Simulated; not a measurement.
## AlP (F-43m): energy less the reference against strain, fitted and tested on a withheld row

The database entry behind the starting cell differs from later determinations by our own check (0.1 to 0.3 % short, probably kX units), so it need not match the best structure at ambient conditions.

System: AlP (F-43m), 1 Al and 1 P in the cell. From the study “AlP (F-43m): modes against biaxial strain in the (111) plane”.

Method: DFT PBE, scalar-relativistic, plane waves, PAW; PAW set soft_1. Settings shared by all rows: cutoff 420 eV. Only the zone centre was solved, so an instability at another wavevector cannot show here.

Stress is positive in compression; energies are extrapolated to zero smearing, and E0 is that at rest; the axis is the normal of the plane; the edges not held and the atoms are relaxed in each cell.

The table, with one value held back:

```
strain (%)  energy less the reference (meV/atom)
        -4                                 40.82
        -3                                 22.64
        -2                                  9.92
        -1                                  2.45
         0                                  0.00
         1                                  2.35
         2                                     ?
         3                                 20.42
         4                                 35.64
```

What energy less the reference should the row at strain = 2 % hold? Fit a suitable law to the other rows.

**Law.** Counted from rest, the energy starts with the square of the strain, and a cubic term holds the first anharmonic part. In symbols, E = c2 x² + c3 x³, x in %, with energy less the reference in meV/atom.

**Fit.** Least squares on 7 rows gives c2 = 2.3903 and c3 = -0.040596.

```
strain (%)  computed     fit  computed − fit
        -4     40.82  40.843          -0.023
        -3     22.64  22.609           0.031
        -2      9.92   9.886           0.034
        -1      2.45   2.431           0.019
         1      2.35   2.350           0.000
         3     20.42  20.417           0.003
         4     35.64  35.647          -0.007
```

The cubic term is negative, so stretching costs less than compression of the same size.

**Prediction.** At strain = 2 % the law predicts 9.236 meV/atom. The computed value is 9.24 meV/atom, within one unit of its last digit of the prediction. The row lies between fitted rows, so this is an interpolation. The miss is of the size of the rounding of the printed values.

Measured cost of this study's runs, whether or not they are used above (PBE, AlP, 2 atoms, cutoff 420 eV), all on 4 threads of Arm Neoverse V1, shared host:

| run | k-mesh | runs | wall time |
| --- | --- | --- | --- |
| cell relaxation | 8×8×8 | 1 | 1.8 s |
| cell relaxation | 12×12×12 | 9 | 1.9 to 11 s each |
| DFPT phonons | 12×12×12 | 9 | 17 to 26 s each |

[Logs are printed without paths, hosts, clocks, repeated set-up lines and the standing remarks that a program may print on its own settings, such as how far it seeks lower states.]

[Hosts, paths, dates, database ids (printed as entryN), source tags and the programs' standing remarks are cut or masked in the printed files.]
